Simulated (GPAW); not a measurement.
# C K edges of Mn3ZnC, Nb2CS2 and HfC

What does the C K edge say about the empty states of the neighbours?

Each spectrum comes from a core-hole supercell calculation (GPAW, LDA, excited-electron core hole (neutral cell), supercells with 5.5 to 6.6 Å between holes, Gaussian full width 0.9 eV up to 4 eV, rising linearly to 3.5 eV at 25 eV, without spin-orbit coupling). Logs are left out.

The database entry behind the starting cell differs from later determinations by our own check (about 0.2 % long), so it need not match the best structure at ambient conditions.

## Step 1: The absorbers

| crystal | absorber's surroundings | own zero (eV) | rising edge (eV) | first and strongest maxima up to 24 eV above its own zero, eV (height) |
| --- | --- | --- | --- | --- |
| Mn3ZnC (Pm-3m) | 6 Mn at 1.94 Å (octahedral, site symmetry m-3m) | 279.3 | 279.6 | 2.1 eV (2.14), 4.5 eV (1.71), 9.0 eV (1.39) and 16.1 eV (1.38) |
| Nb2CS2 (P-3m1) | 6 Nb at 2.24 Å (octahedral, site symmetry -3m) | 279.4 | 279.9 | 1.6 eV (2.50), 5.1 eV (2.39) and 10.6 eV (1.16) |
| HfC (Fm-3m) | 6 Hf at 2.33 Å (octahedral, site symmetry m-3m) | 278.2 | 278.7 | 4.8 eV (1.88) and 10.0 eV (2.21) |

The rising edge is the photon energy at which the scaled intensity first reaches 0.6 (total-energy differences, less 6.7 eV, the free-atom term for the hole's spin; none where the hole was spin-polarised); it carries a common error. In the free atom LDA prices this hole about 3 eV below PBE, which is itself good to a few eV.

## Step 2: The spectra

Energy from 278.2 eV, the lowest zero; each curve has a mean of 1 over its first 20 eV:

| E (eV) | Mn3ZnC | Nb2CS2 | HfC |
| --- | --- | --- | --- |
| -2.00 | 0.00 | 0.00 | 0.00 |
| -1.25 | 0.00 | 0.00 | 0.00 |
| -0.50 | 0.00 | 0.00 | 0.07 |
| 0.25 | 0.00 | 0.00 | 0.49 |
| 1.00 | 0.21 | 0.07 | 0.70 |
| 1.75 | 1.19 | 0.69 | 0.80 |
| 2.50 | 1.58 | 2.13 | 1.09 |
| 3.25 | 2.14 | 2.22 | 1.20 |
| 4.00 | 1.50 | 1.06 | 1.43 |
| 4.75 | 1.30 | 0.91 | 1.87 |
| 5.50 | 1.69 | 1.42 | 1.29 |
| 6.25 | 1.44 | 2.34 | 0.83 |
| 7.00 | 0.83 | 1.69 | 0.87 |
| 7.75 | 0.58 | 0.72 | 1.26 |
| 8.50 | 0.63 | 0.64 | 1.62 |
| 9.25 | 0.98 | 0.81 | 1.95 |
| 10.00 | 1.37 | 1.02 | 2.21 |
| 10.75 | 1.19 | 1.06 | 1.89 |
| 11.50 | 0.71 | 1.15 | 1.47 |
| 12.25 | 0.47 | 1.14 | 1.26 |
| 13.00 | 0.42 | 1.03 | 0.93 |
| 13.75 | 0.45 | 0.93 | 0.64 |
| 14.50 | 0.55 | 0.85 | 0.54 |
| 15.25 | 0.76 | 0.75 | 0.51 |
| 16.00 | 1.06 | 0.65 | 0.49 |
| 16.75 | 1.32 | 0.58 | 0.43 |
| 17.50 | 1.36 | 0.55 | 0.31 |
| 18.25 | 1.12 | 0.52 | 0.20 |
| 19.00 | 0.77 | 0.50 | 0.17 |
| 19.75 | 0.52 | 0.48 | 0.22 |
| 20.50 | 0.42 | 0.47 | 0.29 |
| 21.25 | 0.41 | 0.47 | 0.34 |
| 22.00 | 0.45 | 0.46 | 0.38 |
| 22.75 | 0.49 | 0.45 | 0.43 |
| 23.50 | 0.54 | 0.45 | 0.51 |
| 24.25 | 0.57 | 0.49 | 0.60 |
| 25.00 | 0.57 | 0.54 | 0.67 |
| 25.75 | 0.53 | 0.60 | 0.77 |
| 26.50 | 0.50 | 0.64 | 0.93 |
| 27.25 | 0.49 | 0.67 | 1.10 |
| 28.00 | 0.54 | 0.71 | 1.23 |
| 28.75 | 0.60 | 0.74 | 1.24 |
| 29.50 | 0.64 | 0.77 | 1.11 |
| 30.25 | 0.64 | 0.78 | 0.89 |
| 31.00 | 0.59 | 0.78 | 0.66 |
| 31.75 | 0.54 | 0.77 | 0.48 |

## Step 3: Reading

After the best relative shift (up to 4 eV allowed) the most alike pair, Nb2CS2 (P-3m1) and Mn3ZnC (Pm-3m), differs by 39 % r.m.s., the least alike, HfC (Fm-3m) and Mn3ZnC (Pm-3m), by 54 %. Between 0 and 20 eV on the axis shown, these two part most near 17.6 eV, where Mn3ZnC (Pm-3m) is higher by 1.1. The rising edges span 1.3 eV, lowest for HfC (Fm-3m). For Mn3ZnC (Pm-3m): a K edge sees empty p states; the first features are C p mixed into the empty d states of the Mn neighbours, and the broad ones above probably into the cations' higher empty bands. For Nb2CS2 (P-3m1): a K edge sees empty p states; the first features are C p mixed into the empty d states of the Nb neighbours, and the broad ones above probably into the cations' higher empty bands. For HfC (Fm-3m): a K edge sees empty p states; the first features are C p mixed into the empty d states of the Hf neighbours, and the broad ones above probably into the cations' higher empty bands.

The hole lies in one spin channel, while the script sums the empty states of both and takes the lower zero; where the two channels are split, this blurs and shifts the curve. The spins start ferromagnetically in a simple order, which needn't be the measured one; gap and edge can depend on it. Lifetime broadening is put in by hand, and intensities beyond about 20 eV depend on it. Meshes are coarse enough for small ripples in Nb2CS2 (P-3m1). Some cells keep the holes under 6.5 Å apart, so shapes are probably not fully converged. The structures are entries of the Crystallography Open Database and the Materials Project (computed), used as given.

Measured cost of this study's runs, whether or not they are used above (GPAW), on shared hosts:

| run | level | formula | atoms | k-mesh | cutoff | spectrum's k-mesh | empty bands | core hole | hardware | wall time |
| --- | --- | --- | --- | --- | --- | --- | --- | --- | --- | --- |
| SCF | LDA | HfC | 2 | 9×9×9 | 500 eV | – | – | – | 4 MPI ranks of Arm Neoverse V1 | 5.2 s |
| SCF | LDA | HfC | 16 | 5×5×5 | 500 eV | – | – | – | 4 MPI ranks of Arm Neoverse V1 | 66 s |
| core-level spectrum | LDA | HfC | 16 | 5×5×5 | 500 eV | 6×6×6 | 162 | XCH | 4 MPI ranks of Arm Neoverse V1 | 3.3 min |
| SCF | LDA | Nb2CS2 | 5 | 9×9×3 | 430 eV | – | – | – | 4 MPI ranks of AMD EPYC 9R45 (Zen 5) | 7.7 s |
| SCF | LDA | Nb2CS2 | 15 | 4×4×3 | 430 eV | – | – | – | 4 MPI ranks of AMD EPYC 9R45 (Zen 5) | 26 s |
| core-level spectrum | LDA | Nb2CS2 | 15 | 4×4×3 | 430 eV | 5×5×3 | 174 | XCH | 4 MPI ranks of AMD EPYC 9R45 (Zen 5) | 86 s |
| SCF | LDA, spin-polarised | Mn3ZnC | 5 | 7×7×7 | 430 eV | – | – | – | 2 MPI ranks of Arm Neoverse V2 | 28 s |
| SCF | LDA, spin-polarised | Mn3ZnC | 10 | 6×6×6 | 430 eV | – | – | – | 2 MPI ranks of Arm Neoverse V2 | 3.6 min |
| core-level spectrum | LDA, spin-polarised | Mn3ZnC | 10 | 6×6×6 | 430 eV | 8×8×8 | 102 | XCH | 2 MPI ranks of Arm Neoverse V2 | 8.5 min |

[Hosts, paths, dates, database ids (printed as entryN), source tags and the programs' standing remarks are cut or masked in the printed files.]
